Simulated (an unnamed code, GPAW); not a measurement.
## WS2 (model structure) sheet: optical absorption

Wanted: the polarisability per area and the absorbance of a WS2 (model structure) sheet. The cell was made here by substitution or stacking, whether or not such a phase is known. The cell is first relaxed with the unnamed code.

Calculated with GPAW 26.7.0; DFT, PBE, plane-wave PAW (GPAW data sets), scalar-relativistic, RPA, optical limit.

### 1. Starting point

The cell holds 3 atoms: 1 W and 2 S. Its edges and angles: a = 3.234 Å, b = 3.234 Å, c = 30.036 Å, α = 90.0°, β = 90.0°, γ = 60.0°. All Mo replaced by W in a single layer of MoS2. Vacuum lies along c. The height across the vacuum is the one that the program set for its solve, not the one typed.

### 2. Relaxation

The structure was built or cut out here, so it is relaxed before any spectrum is computed.

This step: DFT, PBE, plane-wave PAW, default files, scalar-relativistic, relaxation (unnamed code).

File input.yaml:

```yaml
crystal:
  lattice:
    - [3.23372308, 0.0, 0.0]
    - [1.61686154, 2.80048634, 0.0]
    - [0.0, 0.0, 19.05749833]
  atoms:
    - { symbol: W, position: [0.33333333, 0.33333333, 0.5] }
    - { symbol: S, position: [0.0, 0.0, 0.41819555] }
    - { symbol: S, position: [0.66666667, 0.66666667, 0.58180445] }
  periodic: [true, true, false]
kpoints:
  mp_grid: { grid: [8, 8, 1] }
scf:
  occupations: { method: fermi_dirac, width: 0.05 }
hamiltonian:
  xc: pbe
output:
  forces: true
  stress: true
relax:
  f_tol: 0.02
  max_steps: 50
  cell: {}
```

Run with:

```console
> dft run input.yaml --threads 1 --pin off --max-ram 4096MiB --backend cpu --events-out ev --progress --plain --runs-dir out
```

Numbers of over 12 decimals in the logs are rounded to 6 here.

Log:

```text
Warning: crystal.periodic: the lattice vector that does not repeat stood 0.000° off the slab's normal, 19.057 Å along it as the deck builds it. The run solves the slab on a vector along the normal, 30.036 Å long, with every atom where it was (on the deck's vector they left 15.94 Å outside them, and the widest stretch free of ions among them is 1.56 Å). A fractional position that the run reports is one of the run's ce [...]
crystal.periodic: the lattice vector that does not repeat stood 0.000° off the slab's normal, 19.057 Å along it as the deck builds it. The run solves the slab on a vector along the normal, 30.036 Å long, with every atom where it was (on the deck's vector they left 15.94 Å outside them, and the widest stretch free of ions among them is 1.56 Å). A fractional position that the run reports is one of the run's cell, which [...]
Engine: dft, aarch64-unknown-linux-gnu
Pseudopotentials: kind: paw
Pseudopotential: W, paw, valence charge 14, recommended cutoff 420 eV (normal), W.paw
Pseudopotential: S, paw, valence charge 6, recommended cutoff 420 eV (normal), S.paw
Functional definition: PBE
  parameter kappa = 0.804
  parameter beta = 0.066725
  exchange = pbe_x(kappa = kappa, mu = beta*pi^2/3)
  correlation = pbe_c(beta = beta)
Crystal: 3 atoms, lattice volume = 272.006 Å³
Basis set: ecut = 420 eV, 5429 PW (Γ), exchange–correlation on 48×48×432 points (8 copies of the dense FFT grid, shifted against one another)
Bands: 17, of which v1, the nominal top of the filled ones, is band 13 counted from 1 (12 counted from 0)
Symmetry: 12 space group operations
Space group: P-3m1 (ITA 164), of the structure as read, at distance tolerance 6.5e-5 Å
k-points: 10 of 64
Non-local potential: W, projectors of the file, l = 0: 3, l = 1: 2, l = 2: 2, l = 3: 1
Non-local potential: S, projectors of the file, l = 0: 2, l = 1: 2, l = 2: 2
PAW form: soft (Blöchl's): semilocal exchange-correlation on the pseudo side does not see the compensation charge
PAW one-centre angular grid: W, 590 points (default); XC on 64 Gauss nodes
PAW one-centre angular grid: S, 110 points (default); XC on 64 Gauss nodes
Initial density: superposition of atomic densities (neutral atoms: chi_scale 0, normalization atom), corrected by the library's trained network
Initial wavefunctions: pseudopotential atomic-orbital guess
Functional: x = pbe(κ = 0.804, μ = 0.219515), c = pbe(β = 0.066725)
SCF iter   1: F=—  HF=-12190.526940 eV  |F-HF|=—  |Δ(HF+E_count)|=         —  Δρ=2.17e-3  dr2=9.03e-3  ethr=1.77e-3  ⟨swp⟩=14.9  Hψ=1642  notcnv=0
preconditioner: auto → LDOS  [insulator: Δε(μ)=0.139 eV  Ē_g=8.382 eV  σ=0.050 eV  W_gap=0.53  n_scr=16 (ndim 8)  ℏωp=9.6 eV  f_vac=0.767  D(μ)=2.13/eV (n_scr^D=10)  ε∞_Penn≈2.3  β→1.0]
SCF iter   2: F=—  HF=-12190.528812 eV  |F-HF|=—  |Δ(HF+E_count)|=   1.87e-3  Δρ=8.39e-4  dr2=2.49e-3  ethr=3.47e-5  ⟨swp⟩=3.1  Hψ=552  notcnv=0
SCF iter   3: F=—  HF=-12190.528331 eV  |F-HF|=—  |Δ(HF+E_count)|=   4.81e-4  Δρ=1.88e-4  dr2=1.02e-4  ethr=9.56e-6  ⟨swp⟩=3.7  Hψ=386  notcnv=0
SCF iter   4: F=—  HF=-12190.528349 eV  |F-HF|=—  |Δ(HF+E_count)|=   1.86e-5  Δρ=6.35e-5  dr2=1.26e-5  ethr=3.92e-7  ⟨swp⟩=3.5  Hψ=378  notcnv=0
SCF iter   5: F=—  HF=-12190.528316 eV  |F-HF|=—  |Δ(HF+E_count)|=   3.35e-5  Δρ=1.42e-5  dr2=3.11e-7  ethr=4.83e-8  ⟨swp⟩=3.1  Hψ=374  notcnv=0
SCF iter   6: F=-12190.528317 eV  HF=-12190.528317 eV  |F-HF|=1.75e-9  |Δ(HF+E_count)|=   1.23e-6  Δρ=3.42e-6  dr2=6.29e-8  ethr=3.85e-10  ⟨swp⟩=8.4  Hψ=976  notcnv=0
SCF 1 converged in 6 iterations: F = -12190.528317 eV  dr2 = 6.29e-8
  greatest PAW one-centre occupation: 1.000 electrons in one spin orbital (limit 2), on the W atom at site 0 (counted from 0), in its partial waves of l = 0
relax step   1: F+E_penalty+E_count = -12190.52831722 eV  Δ(F+E_penalty+E_count) = +0.000e0 eV  max|allowed force component| = 7.267e-2 eV/Å  Δτ_max = 0.0000 Å  P = -0.391 N/m  Ω = 272.006 Å³  fix = [c, alpha, beta]  reactions: c -0.000 N/m  (6 SCF iters, dr2 threshold 1.00e-7 eV, accepted)
Crystal: 3 atoms, lattice volume = 268.981 Å³
Basis set: ecut = 420 eV, 5345 PW (Γ), exchange–correlation on 48×48×432 points (8 copies of the dense FFT grid, shifted against one another)
Initial density: handed on by an earlier stage of this run
Initial wavefunctions: those handed on with the density
iter 1 solved again at ethr=1.49e-6 eV; its pass at ethr=3.10e-3 eV (dr2=3.87e-4 eV) is discarded
SCF iter   1: F=—  HF=-12190.531046 eV  |F-HF|=—  |Δ(HF+E_count)|=         —  Δρ=4.68e-4  dr2=3.35e-4  ethr=1.49e-6  ⟨swp⟩=5.2  Hψ=1753  notcnv=0
preconditioner: auto → LDOS  [metal: Δε(μ)=0.118 eV  Ē_g=8.389 eV  σ=0.050 eV  W_gap=0.45  n_scr=16 (ndim 8)  ℏωp=9.6 eV  f_vac=0.766  D(μ)=2.20/eV (n_scr^D=10)  β→1.0]
SCF iter   2: F=—  HF=-12190.530998 eV  |F-HF|=—  |Δ(HF+E_count)|=   4.82e-5  Δρ=1.47e-4  dr2=7.37e-5  ethr=1.29e-6  ⟨swp⟩=2.8  Hψ=332  notcnv=0
SCF iter   3: F=—  HF=-12190.531017 eV  |F-HF|=—  |Δ(HF+E_count)|=   1.85e-5  Δρ=4.06e-5  dr2=7.20e-6  ethr=2.83e-7  ⟨swp⟩=3.2  Hψ=378  notcnv=0
SCF iter   4: F=—  HF=-12190.531017 eV  |F-HF|=—  |Δ(HF+E_count)|=   1.03e-7  Δρ=1.31e-5  dr2=3.63e-7  ethr=2.77e-8  ⟨swp⟩=3.1  Hψ=352  notcnv=0
SCF iter   5: F=-12190.531017 eV  HF=-12190.531017 eV  |F-HF|=9.65e-8  |Δ(HF+E_count)|=   8.85e-8  Δρ=2.86e-6  dr2=1.50e-8  ethr=1.15e-9  ⟨swp⟩=7.5  Hψ=891  notcnv=0
SCF 2 converged in 5 iterations: F = -12190.531017 eV  dr2 = 1.50e-8
relax step   2: F+E_penalty+E_count = -12190.53101686 eV  Δ(F+E_penalty+E_count) = -2.700e-3 eV  max|allowed force component| = 2.324e-2 eV/Å  Δτ_max = 0.0163 Å  P = -0.174 N/m  Ω = 268.981 Å³  energy of the carried Pulay correction = +1.032e-4 eV  fix = [c, alpha, beta]  reactions: c -0.000 N/m  (5 SCF iters, dr2 threshold 3.00e-7 eV, accepted)
Crystal: 3 atoms, lattice volume = 268.433 Å³
iter 1 solved again at ethr=2.41e-7 eV; its pass at ethr=3.10e-3 eV (dr2=6.26e-5 eV) is discarded
SCF iter   1: F=—  HF=-12190.531104 eV  |F-HF|=—  |Δ(HF+E_count)|=         —  Δρ=6.66e-5  dr2=5.14e-5  ethr=2.41e-7  ⟨swp⟩=5.0  Hψ=1616  notcnv=0
preconditioner: auto → LDOS  [metal: Δε(μ)=0.119 eV  Ē_g=8.397 eV  σ=0.050 eV  W_gap=0.45  n_scr=16 (ndim 8)  ℏωp=9.6 eV  f_vac=0.766  D(μ)=2.18/eV (n_scr^D=10)  β→1.0]
SCF iter   2: F=—  HF=-12190.531142 eV  |F-HF|=—  |Δ(HF+E_count)|=   3.81e-5  Δρ=3.81e-5  dr2=5.89e-6  ethr=1.98e-7  ⟨swp⟩=2.8  Hψ=301  notcnv=0
SCF iter   3: F=—  HF=-12190.531129 eV  |F-HF|=—  |Δ(HF+E_count)|=   1.33e-5  Δρ=9.46e-6  dr2=7.40e-7  ethr=2.27e-8  ⟨swp⟩=3.2  Hψ=344  notcnv=0
SCF iter   4: F=—  HF=-12190.531129 eV  |F-HF|=—  |Δ(HF+E_count)|=   1.05e-7  Δρ=2.46e-6  dr2=4.49e-8  ethr=2.85e-9  ⟨swp⟩=3.0  Hψ=318  notcnv=0
SCF iter   5: F=-12190.531129 eV  HF=-12190.531129 eV  |F-HF|=3.03e-9  |Δ(HF+E_count)|=   3.54e-8  Δρ=4.67e-7  dr2=1.75e-9  ethr=1.69e-10  ⟨swp⟩=7.1  Hψ=844  notcnv=0
SCF 3 converged in 5 iterations: F = -12190.531129 eV  dr2 = 1.75e-9
relax step   3: F+E_penalty+E_count = -12190.53112896 eV  Δ(F+E_penalty+E_count) = -1.121e-4 eV  max|allowed force component| = 2.161e-3 eV/Å  Δτ_max = 0.0004 Å  P = -0.009 N/m  Ω = 268.433 Å³  energy of the carried Pulay correction = +1.220e-4 eV  fix = [c, alpha, beta]  reactions: c -0.000 N/m  (5 SCF iters, dr2 threshold 4.39e-8 eV, accepted)
Initial wavefunctions: pseudopotential atomic-orbital guess (no wavefunctions were taken with the density)
iter 1 solved again at ethr=2.00e-7 eV; its pass at ethr=3.10e-3 eV (dr2=5.19e-5 eV) is discarded
SCF iter   1: F=—  HF=-12190.530985 eV  |F-HF|=—  |Δ(HF+E_count)|=         —  Δρ=9.68e-6  dr2=3.73e-8  ethr=2.00e-7  ⟨swp⟩=6.7  Hψ=2538  notcnv=0
preconditioner: auto → LDOS  [metal: Δε(μ)=0.118 eV  Ē_g=8.398 eV  σ=0.050 eV  W_gap=0.45  n_scr=16 (ndim 8)  ℏωp=9.6 eV  f_vac=0.766  D(μ)=2.18/eV (n_scr^D=10)  β→1.0]
SCF iter   2: F=—  HF=-12190.531012 eV  |F-HF|=—  |Δ(HF+E_count)|=   2.68e-5  Δρ=1.31e-6  dr2=4.59e-9  ethr=1.43e-10  ⟨swp⟩=5.2  Hψ=578  notcnv=0
SCF iter   3: F=—  HF=-12190.531012 eV  |F-HF|=—  |Δ(HF+E_count)|=  8.15e-10  Δρ=4.44e-7  dr2=5.70e-10  ethr=1.77e-11  ⟨swp⟩=3.0  Hψ=356  notcnv=0
SCF iter   4: F=—  HF=-12190.531012 eV  |F-HF|=—  |Δ(HF+E_count)|=   2.78e-9  Δρ=9.11e-8  dr2=6.16e-11  ethr=2.19e-12  ⟨swp⟩=4.2  Hψ=460  notcnv=0
SCF iter   5: F=-12190.531012 eV  HF=-12190.531012 eV  |F-HF|=3.67e-10  |Δ(HF+E_count)|=  2.47e-10  Δρ=3.42e-8  dr2=1.69e-12  ethr=1.00e-12  ⟨swp⟩=10.9  Hψ=1254  notcnv=0
SCF 4 converged in 5 iterations: F = -12190.531012 eV  dr2 = 1.69e-12
relax step   4: F+E_penalty+E_count = -12190.53101185 eV  Δ(F+E_penalty+E_count) = +1.171e-4 eV  max|allowed force component| = 2.089e-3 eV/Å  Δτ_max = 0.0000 Å  P = -0.009 N/m  Ω = 268.433 Å³  fix = [c, alpha, beta]  reactions: c -0.000 N/m  stress off target by 9.34e-3 N/m on what of the cell is left free  SCF on the basis re-selected at this cell (its energy is not comparable with the rows above)  (5 SCF iters)
basis re-selected at this cell: Δ(F+E_penalty+E_count) = +1.171e-4 eV, ΔP = -0.000 N/m vs the last step (what re-selecting the basis moved, of the pressure what is left beyond the Pulay correction that the steps carried, after the strain that the cell walked since its last selection, with what the two solves' SCF thresholds leave and, on support functions, any second-order correction that the steps lacked; it is no m [...]
SCF converged after 5 iterations
Free energy (F): -12190.531012 eV
Harris-Foulkes:  -12190.531012 eV  (|F-HF|=3.67e-10)
Internal energy: -12190.512836 eV  (E = F + TS)
E sigma→0 (E₀):  -12190.521924 eV
Entropy (-TS):   -0.018176 eV (-6.059 meV/atom)
Fermi energy:    -4.840277 eV
--- Per-component energies (eV) ---
  E_band       = -622.374932
  E_kinetic    = 664.169864
  E_local      = -43130.077198  (includes V_loc(G=0)·N_el)
  E_nonlocal   = 57.549735
  E_hartree    = 21167.223909
  E_xc         = -460.956064
  E_vxc        = -413.411078  (∫ρ·V_xc dr)
  E_paw        = -9763.087495  (= ΣΔE_a)
  E_vpaw       = -135.053937  (= ΣTr[D̂ρ^β])
  E_aug_tail   = -0.000057  (compensation charges beyond the density's cutoff)
  E_ewald      = 19274.664470
  E_smearing   = -0.018176  (= −TS)
  E_closure    = -0.000000  (closes the sum)
  Σ components = -12190.531012   (vs F -12190.531012, Δ=0.00e0)
--- Forces (eV/Å), atoms counted from 1 ---
  atom   1  W      0.00000000     0.00000000     0.00000000
  atom   2  S      0.00000000    -0.00000000     0.00208950
  atom   3  S     -0.00000000     0.00000000    -0.00208950
  max |Σ_I F_I| component: 1.85e-17 eV/Å
--- 2D stress c σ (N/m, compression-positive) ---
       -0.009340       0.000000      -0.000000
        0.000000      -0.009340       0.000000
       -0.000000       0.000000      -0.000000
  P = ½ c Tr σ = -0.0093 N/m
--- Relaxed structure (3 steps of the walk, 3 accepted, 1 SCFs on fresh bases) ---
  F+E_penalty+E_count = -12190.53101185 eV   max|allowed force component| = 2.089e-3 eV/Å   (the final SCF, on the basis selected at the relaxed cell)
  cell:  # Å, volume = 268.4333 Å³
    - [3.212419, 0.0, 0]
    - [1.606209, 2.782036, 0]
    - [0, 0, 30.035953]
  atoms:
    - { symbol: W, position: [0.333333, 0.333333, 0.317245] }
    - { symbol: S, position: [-6.628850882801461e-19, 0, 0.264784] }
    - { symbol: S, position: [0.666667, 0.666667, 0.369706] }
```

It took 12 s on 1 thread of Arm Neoverse V2, shared host; peak memory 0.45 GiB.

With the open boundary the program solves in a cell lengthened to 30.0 Å along the normal; volumes below are of that cell.

Relaxation path:

| step | energy less that of the first step (eV) | largest force component (eV/Å) | volume (Å³) |
| --- | --- | --- | --- |
| 1 | 0.0000 | 0.0727 | 272.01 |
| 2 | -0.0027 | 0.0232 | 268.98 |
| 3 | -0.0028 | 0.0022 | 268.43 |
| 4* | -0.0027 | 0.0021 | 268.43 |

Relaxation steps marked * repeat the geometry before them on a plane-wave basis chosen anew for their cell, so energy and pressure can jump there.

The run keeps the 12 symmetry operations that it works with, so distortions that break them were not tested.

| cell as run | before | after | change |
| --- | --- | --- | --- |
| a (Å) | 3.234 | 3.212 | -0.7 % |
| b (Å) | 3.234 | 3.212 | -0.7 % |

The atoms that moved most (Å, along periodic axes as changes of fractional coordinates times the final cell, across vacuum about the mean position):

| atom | dx | dy | dz | length |
| --- | --- | --- | --- | --- |
| S3 | 0.000 | 0.000 | 0.017 | 0.017 |
| S2 | 0.000 | 0.000 | -0.017 | 0.017 |

The relaxed structure:

```cif
data_structure
_symmetry_space_group_name_H-M 'P 1'
_symmetry_Int_Tables_number 1
_cell_length_a 3.2124
_cell_length_b 3.2124
_cell_length_c 30.0360
_cell_angle_alpha 90.000
_cell_angle_beta 90.000
_cell_angle_gamma 60.000
_cell_volume 268.43
loop_
_atom_site_label
_atom_site_type_symbol
_atom_site_fract_x
_atom_site_fract_y
_atom_site_fract_z
_atom_site_occupancy
W1 W 0.33333 0.33333 0.31724 1
S2 S 0.00000 0.00000 0.26478 1
S3 S 0.66667 0.66667 0.36971 1
```

The relaxation ends with a largest force component of 0.0021 eV/Å.

(Continued in part 2 of 2.)

[Machine, clock and banner lines and Python warnings are left out of the logs.]

[Logs are printed without paths, hosts, clocks, repeated set-up lines and the standing remarks that a program may print on its own settings, such as how far it seeks lower states.]

[Hosts, paths, dates, database ids (printed as entryN), source tags and the programs' standing remarks are cut or masked in the printed files.]
